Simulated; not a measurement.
# ThSiO4 (I4_1/amd): V_O, q = +2, part 2 of 2

Aim: the structure, spin and electronic states of V_O in ThSiO4 (I4_1/amd) with charge +2. The model is a cell of 48 host atoms with 1 O taken out.

Plane-wave PAW DFT, r2SCAN; relaxation and single points of a defect supercell at fixed charge in a uniform background.

So far: Set-up; Relaxing the atoms, r2SCAN.

## 3. Single point on the relaxed structure

Level of this step: plane-wave PAW DFT, r2SCAN; single point of a charged defect supercell on the structure relaxed with r2SCAN.

This run also reports how far each state near the gap is spread.

Contents of qp2.point/input.yaml:

```yaml
crystal:
  checkpoint: "../qp2.relax_smeared.run"
  host: checkpoint
total_charge: 2
basis:
  ecutwfc: 500
  xc_grid: 2
hamiltonian:
  xc: r2scan
kpoints:
  mp_grid: { grid: [1, 1, 1] }
scf:
  occupations: { method: fermi_dirac, width: 0.01 }
  max_iter: 60
output:
  forces: true
  eigenvalues: true
  charged_corrections:
    epsilon: [3.7, 3.7, 3.93]
    static_epsilon: [14.53, 14.53, 12.47]
    defect_position: [0.494476, 0.670693, 0.505524]
  eigenstates: { localisation: true }
  populations: true
  band_densities: [{ bands: [v1, v1] }, { bands: [c1, c1] }]
  write_density: true
  write_potential: true
  volumetric_format: npy
  elf: true
checkpoint:
  read: "../qp2.relax_smeared.run"
  write: "../qp2.point.run"
  compress: false
  write_wavefunctions: false
  write_every: 100000
```

Launch:

```
$ dft run input.yaml --threads 4 --pin off --max-ram 7536MiB --backend cpu --events-out ev --progress --plain --runs-dir out
```

Numbers of over 12 decimals in the logs are rounded to 6 here.

Output:

```text
[...]
crystal.checkpoint: the structure is that of <dir>, a `relax` run, at its step 10: its result, under r2scan at a charge of 2 e; 47 atoms read, 0 with a starting moment; crystal.structure_sha256 for this input is
Th: projections on atomic orbitals take those of the free atom [Xe 4f14 5d10] 5f0 6s2 6p6 6d2 7s2, of charge +0.00 (hamiltonian.pseudopotentials.projection_atoms); [...]
[...]
Crystal: 47 atoms, lattice volume = 647.190 Å³
Basis set: ecut = 500 eV, 16423 PW (Γ), exchange–correlation on 144×144×150 points (8 copies of the dense FFT grid, shifted against one another)
Bands: 203, of which v1, the nominal top of the filled ones, is band 156 counted from 1 (155 counted from 0)
Symmetry: 1 space group operations
[...]
k-points: 1
[...]
SCF iter   1: F=—  HF=-128801.635715 eV  |F-HF|=—  |Δ(HF+E_count)|=         —  Δρ=1.53e-6  dr2=1.88e-8  dr2_τ=5.41e-10  ethr=1.91e-11  ⟨swp⟩=4.0  Hψ=494  notcnv=0
[...]
SCF iter   2: F=-128801.635715 eV  HF=-128801.635715 eV  |F-HF|=5.88e-9  |Δ(HF+E_count)|=   6.84e-9  Δρ=9.56e-7  dr2=9.09e-9  dr2_τ=2.04e-10  ethr=6.02e-12  ⟨swp⟩=7.0  Hψ=1104  notcnv=0
SCF 1 converged in 2 iterations: F = -128801.635715 eV  dr2 = 9.09e-9
[...]
SCF converged after 2 iterations
Free energy (F): -128801.635715 eV
[...]
Internal energy: -128801.635715 eV  (E = F + TS)
E sigma→0 (E₀):  -128801.635715 eV
Fermi energy:    9.277518 eV
[...]
--- Forces (eV/Å), atoms counted from 1 ---
  atom   1  Th    -0.00011386     0.00429228     0.00073488
  atom   2  Th     0.01347797     0.00067044    -0.02060623
  [... 1 atom left out ...]
  atom   4  Th    -0.00789986    -0.00082578     0.00889137
  [... 1 atom left out ...]
  atom   6  Th     0.00623348     0.00053385    -0.00943096
  [... 4 atoms left out ...]
  atom  11  Si     0.00374562    -0.00170656     0.00178888
  [... 8 atoms left out ...]
  atom  20  O     -0.00356157     0.00528451     0.00114276
  [... 2 atoms left out ...]
  atom  23  O      0.00377814     0.00073462    -0.00197085
  [... 1 atom left out ...]
  atom  25  O     -0.00346463    -0.00479873     0.00147936
  [... 4 atoms left out ...]
  atom  30  O     -0.01033379    -0.00031166     0.00043570
  [... 2 atoms left out ...]
  atom  33  O     -0.00475906     0.00773868     0.00073932
  [... 8 atoms left out ...]
  atom  42  O     -0.00110313     0.00067304     0.00252074
  [... 3 atoms left out ...]
  atom  46  O     -0.00444125    -0.00658998     0.00131984
  [... 1 atom left out ...]
  max |Σ_I F_I| component: 4.84e-4 eV/Å
[...]
F Makov-Payne    = n/a  (the rows are of the electrons' constant alone; dft place-levels tells what screens the charge)
[...]
--- Band table (eV) ---
[...]
--- Löwdin populations: 47 sites ---
  site symbol       q [e]
     0     Th     10.5573
     1     Th     10.5725
  [... 1 atom left out ...]
     3     Th     10.5637
  [... 1 atom left out ...]
     5     Th     10.5326
  [... 4 atoms left out ...]
    10     Si      2.2540
  [... 8 atoms left out ...]
    19      O      6.6905
  [... 2 atoms left out ...]
    22      O      6.6940
  [... 1 atom left out ...]
    24      O      6.6905
  [... 4 atoms left out ...]
    29      O      6.6693
  [... 2 atoms left out ...]
    32      O      6.6783
  [... 8 atoms left out ...]
    41      O      6.6975
  [... 3 atoms left out ...]
    45      O      6.6782
  [... 1 atom left out ...]
  spilling = 0.007280 (of n_electrons = 312.000000)
--- Band densities, each state counted as filled ---
  window                                       electrons  max residual (eV)  cut levels
  bands: [v1, v1]                               2.000000             1.1e-9           0
  bands: [c1, c1]                               2.000000             6.6e-5           0
```

Run time: 6 s. Hardware: 4 threads of Arm Neoverse V1, shared host; peak memory 0.96 GiB.

From eigenstates.tsv, first k-point; energies on the run's zero. The participation number counts the atoms that a state is spread over, of 47; bands count from 0.

```csv
spin,band,energy (eV),occupation,participation,largest share on,share
both,150,6.758,2.00,21.3,O39,0.09
both,151,6.925,2.00,14.2,O38,0.10
both,152,6.947,2.00,13.0,O17,0.12
both,153,7.082,2.00,18.8,O34,0.08
both,154,7.124,2.00,22.6,O22,0.07
both,155,7.244,2.00,10.1,O41,0.11
both,156,11.311,0.00,9.2,Th6,0.22
both,157,12.325,0.00,7.8,Si11,0.30
both,158,12.673,0.00,5.3,Th6,0.30
both,159,12.766,0.00,3.7,Th6,0.45
both,160,12.774,0.00,7.0,Th4,0.26
```

Under r2SCAN at the zone centre alone, the highest filled state is spread over 10 of 47 atoms, and the lowest empty one, 4.07 eV above it, is spread over 9 of 47 atoms.

Valence electrons by atom (Löwdin), nearest atoms first, with the excess over far atoms of the same element, which can also hold differences between inequivalent host sites (the log counts sites from 0):

```csv
atom,distance from the centre (Å),electrons,excess
Si11,2.37,2.254,-0.001
Th6,2.50,10.533,-0.025
O30,2.51,6.669,-0.011
Th4,2.60,10.564,0.006
O42,2.80,6.697,0.017
O46,2.86,6.678,-0.003
O33,2.87,6.678,-0.002
O25,2.94,6.691,0.010
```

Smooth density of the highest filled band in the ac plane at fractional y = 0.671, through the centre, with atoms of Th and Si and O within 0.45 Å of it.

Values in Å⁻³, 13 rows by 16 columns, each cell a mean:
```
0.00 0.00 0.00 0.00 0.00 0.00 0.00 0.00 0.00 0.00 0.00 0.00 0.00 0.00 0.00 0.00
0.00 0.00 0.00 0.00 0.00 0.00 0.00 0.00 0.00 0.00 0.00 0.00 0.00 0.00 0.00 0.00
0.00 0.00 0.00 0.00 0.00 0.00 0.00 0.00 0.00 0.00 0.00 0.00 0.00 0.00 0.00 0.00
0.00 0.00 0.00 0.00 0.00 0.00 0.00 0.00 0.00 0.00 0.00 0.00 0.00 0.00 0.00 0.00
0.00 0.00 0.00 0.00 0.00 0.00 0.00 0.00 0.00 0.00 0.00 0.00 0.00 0.01 0.04 0.02
0.01 0.00 0.00 0.00 0.00 0.00 0.00 0.00 0.00 0.00 0.00 0.00 0.00 0.01 0.05 0.08
0.00 0.00 0.00 0.00 0.00 0.00 0.00 0.00 0.00 0.00 0.00 0.00 0.00 0.00 0.00 0.01
0.01 0.01 0.01 0.00 0.00 0.00 0.00 0.00 0.00 0.00 0.00 0.00 0.00 0.00 0.00 0.00
0.00 0.01 0.00 0.00 0.00 0.00 0.00 0.00 0.00 0.00 0.00 0.00 0.00 0.00 0.00 0.00
0.00 0.00 0.01 0.00 0.01 0.01 0.00 0.00 0.00 0.00 0.00 0.00 0.00 0.00 0.00 0.00
0.00 0.00 0.00 0.00 0.01 0.09 0.03 0.00 0.00 0.00 0.00 0.00 0.00 0.00 0.00 0.00
0.00 0.00 0.00 0.00 0.00 0.01 0.16 0.08 0.01 0.00 0.00 0.00 0.00 0.00 0.00 0.00
0.00 0.00 0.00 0.00 0.00 0.00 0.02 0.04 0.01 0.00 0.00 0.00 0.00 0.00 0.00 0.00
```
Columns run along a (9.5 Å), rows up along c (10.1 Å). Atoms in or near the plane, at fractional coordinates: Th at (0.12, 0.38), Si at (0.13, 0.87), O at (0.31, 0.87), O at (0.96, 0.04), O at (0.38, 0.12).

Smooth density of the lowest empty band in the ac plane at fractional y = 0.671, through the centre, with atoms of Th and Si and O within 0.45 Å of it.

Ten steps, logarithmic in the rise over the least value, from '0' (0.00 Å⁻³) to '9' (0.11 Å⁻³), each cell a mean:
```
100111111110000000000000001
001111222110000000000000000
111111122110000000000000000
010000011000000000000000000
000000001100000000000000000
000000000000000000000000000
000000122223322100000000000
000000134556654321000000000
000001235678877643110000000
000001245688998765310000000
000001235688999876421000000
000001134678999987531000000
000000013568999998741000000
000000001357899999851000000
022232000235678999851210000
023333100023566777736740011
101111100012334443268850111
100000000001122210478745432
100000000000011100255346542
100000000000000000011034443
100000000000000000000011111
000000000000000000000000231
200000000000000000000000466
410011111000000000000000156
```
Columns run along a (9.5 Å), rows up along c (10.1 Å). Atoms in or near the plane, at fractional coordinates: Th at (0.12, 0.38), Si at (0.13, 0.87), O at (0.31, 0.87), O at (0.96, 0.04), O at (0.38, 0.12).

Electrostatic potential energy in the ac plane at fractional y = 0.671, through the centre, with atoms of Th and Si and O within 0.45 Å of it. With pseudopotentials it is smooth inside the atoms' cores, unlike the true potential.

Values in eV, 13 rows by 16 columns, each cell a mean:
```
 -5   0   7  12  12  11   6   4   7  11  12  12  14  14  13  -1
 -1 -33 -29  -2 -17  -2  10   7   7   9   7   0   3  12  14  12
 10  -8 -28 -10  -3  -9  10  11  10   5   7  -8 -19   1  11  13
 14  12   8   6  10  11  10  10  12  12  11   7  -5  -2   9  14
 14  14  14  14  13  12  10  10  11  13  14  14  12  10   3   7
 11  12  13  14  14  13  11  10  10  12  13  14  15  14   9   2
 -4  -3   7  12  14  14  12  11  10  10  11  13  14  14  11   5
-32 -40 -27   2  12  14  13  12  11   8   5   4   7  11  11   1
-15 -40 -42 -23   6  12  13  13  12   9   0 -21 -24  -4   9   7
  8  -6 -21 -13   5  11  13  13  14  12   6 -19 -41 -34  -2   9
 12  12   9   8   9 -12 -10  12  14  14  12   5 -11 -20  -4   8
 13  14  14  13  13   0 -24  -2  14  15  14  13  10   7   1   5
  0  13  14  14  13  11   8   8  12  14  15  14  14  13  -7 -28
```
Columns run along a (9.5 Å; values clipped at the 3rd and 97th percentile), rows up along c (10.1 Å). Atoms in or near the plane, at fractional coordinates: Th at (0.12, 0.38), Si at (0.13, 0.87), O at (0.31, 0.87), O at (0.96, 0.04), O at (0.38, 0.12).

From the caveats of place-levels on the r2SCAN run of this state at the zone centre alone, each cut to its opening words:

- charge +2: it parts from the run at its places by a charge that spreads by about 1.5 Å along one vector (1.4 Å or more is wide), by its potential at epsilon [3.7, 3.7, [...]
- charge +2: its only k-point is the zone centre, where a defect's energies can be off by tenths of an eV or more
- charge +2: its alignment with the host at atomic sites is doubtful: the mean over the far sites moves by +0.0596 eV from their farther parts to their nearer, more than [...]
- charge +2: the far atoms show a dipole or second moment of the defect's charge, for which the correction takes or leaves out 12.81 eV: further moments aren't read, and [...]
- charge +2: its displacements don't fall off away from the defect: farther atoms stand 0.035 Å off the host's places

## 4. Results

```yaml
charge: +2
total_moment: none, the run has no spin polarisation
energy_gained_in_the_first_finished_relaxation_of_this_state_as_set_up: 6.01 eV, from the randomly displaced start
largest_displacement_from_the_ideal_sites: 0.73 Å
atoms_nearest_to_the_centre: Si 2.37, Th 2.50, O 2.51, Th 2.60, O 2.80, O 2.86, O 2.87 Å
highest_filled_state_at_the_first_k_point: spread over 10 of 47 atoms
lowest_empty_state_at_the_first_k_point: 4.07 eV above it, spread over 9 of 47 atoms
```

At charge +2 the cell relaxes by 6.01 eV from its start (a figure that depends in part on that start) in its first finished relaxation; after the last one (r2SCAN) atoms stand up to 0.73 Å from the ideal sites; at the first k-point the highest filled state is spread over 10 of 47 atoms and the lowest empty one lies 4.07 eV above it. place-levels (r2SCAN) holds charge +2 at 0 μB (lowest) and 2 μB (1.98 eV over the lowest), and puts (+2/+1) at 1.63 eV above the valence top, with a gap of 5.62 eV. The energy fell by 6.009 eV from the randomly displaced start; against the sites as typed, Si11 ends farthest off, by 0.73 Å, once the mean shift is taken out. Against a neutral run at the same places, place-levels reads the difference in charge as wide (1.55 Å where it is widest against the cell, wide from 1.37 Å); the carrier so read can be that of either run. Fixed occupations did not converge here, and a width of 0.01 eV did. Keep in mind: sampling at the zone centre alone can move energies of charged and open-shell states by tenths of an eV or more in cells of this size; r2SCAN makes the gap too small and tends to spread out bound carriers; spin–orbit coupling, which can matter with heavy atoms, is left out.

[Logs are printed without paths, hosts, clocks, repeated set-up lines and the standing remarks that a program may print on its own settings, such as how far it seeks lower states.]

[Hosts, paths, dates, database ids (printed as entryN), source tags and the programs' standing remarks are cut or masked in the printed files.]

[A defect's name tells the site on which it was built; relaxed atoms can leave that site.]

[For some hosts the program warned that the k-mesh of the response run may be too coarse for force constants and the static dielectric constant; such warnings are not shown here.]
